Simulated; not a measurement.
# Sn2Pt (Fm-3m): vibrational entropy S against temperature, fitted and tested on a withheld row

The database entry behind the starting cell differs from later determinations by our own check (0.1 to 0.3 % short, probably kX units), so it need not match the best structure at ambient conditions.

System: Sn2Pt (Fm-3m), 2 Sn and 1 Pt in the cell. Cell as run: a = 4.564, b = 4.564, c = 4.564 Å, angles 60.0, 60.0, 60.0°, 3 atoms. From the study “Sn2Pt (Fm-3m): from the cell to its phonons”.

Method: DFT PBEsol, scalar-relativistic, plane waves, PAW; PAW set soft_1. Settings shared by all rows: cutoff 420 eV, 12×12×12 k-mesh, 4×4×4 q-mesh, Methfessel-Paxton occupations, smearing width 0.2 eV, PAW set soft 1. The program's warnings: eigensolver not converged and phonon interpolation lacks quadrupole term. Spin-orbit coupling is left out, which can matter for the heavy elements here. A phonon run warned that its eigensolver left some bands unconverged in a pass. These are harmonic frequencies at zero temperature: anharmonic shifts, linewidths and thermal expansion are left out.

Harmonic thermodynamic functions per atom, from the density of states. Interpolated from a 4×4×4 q mesh.

Computed values, one withheld:

```csv
temperature (K),vibrational entropy S (J/mol-atom/K)
0,0.00
50,6.78
100,18.08
200,33.37
300,43.09
400,50.12
500,?
600,60.13
700,63.95
800,67.27
900,70.20
1000,72.82
```

Q: What vibrational entropy S should the row at temperature = 500 K hold? Fit a suitable law to the other rows.

**Law.** At high temperature the harmonic entropy is S = 3R [ln(T/θ₀) + 1] + b/T², with kθ₀ the geometric mean of ħω, so S − 3R ln T is a straight line in 1/T² (3R = 24.943 J/(mol K), T in K). Only rows from 300 K up are used. In symbols, S − 3R ln T = c0 + c1 (10⁴/T²), with vibrational entropy S in J/mol-atom/K.

**Fit.** Least squares on 7 rows: the means are 0.0371096 for 10⁴/T² and -99.403 for S − 3R ln T; the sums about the means are Sxx = 0.00829651 and Sxy = 0.0247644. So c1 = Sxy/Sxx = 2.9849 and c0 = -99.403 − c1 × 0.0371096 = -99.5138.

```csv
temperature (K),10⁴/T²,S − 3R ln T,computed,fit,computed − fit
300,0.11111,-99.1817,43.09,43.090,0.000
400,0.0625,-99.3275,50.12,50.120,0.000
600,0.027778,-99.4312,60.13,60.130,0.000
700,0.020408,-99.4562,63.95,63.953,-0.003
800,0.015625,-99.4669,67.27,67.270,0.000
900,0.012346,-99.4749,70.20,70.198,0.002
1000,0.01,-99.4829,72.82,72.819,0.001
```

The intercept is 3R (1 − ln θ₀), so θ₀ = exp(1 − c0/3R) = 147 K, or 102 cm⁻¹.

**Prediction.** At temperature = 500 K, 10⁴/T² = 0.04, the fit gives S − 3R ln T = -99.3944, so the law predicts 55.619 J/mol-atom/K. The computed value is 55.62 J/mol-atom/K, within one unit of its last digit of the prediction. The row lies between fitted rows, so this is an interpolation.

Measured cost: 9.9 min on 4 threads of Intel Xeon Platinum 8488C (Sapphire Rapids), shared host (DFPT phonons, PBEsol, Sn2Pt, 3 atoms, k-mesh 12×12×12, cutoff 420 eV, q-mesh 4×4×4).

[Logs are printed without paths, hosts, clocks, repeated set-up lines and the standing remarks that a program may print on its own settings, such as how far it seeks lower states.]

[Hosts, paths, dates, database ids (printed as entryN), source tags and the programs' standing remarks are cut or masked in the printed files.]
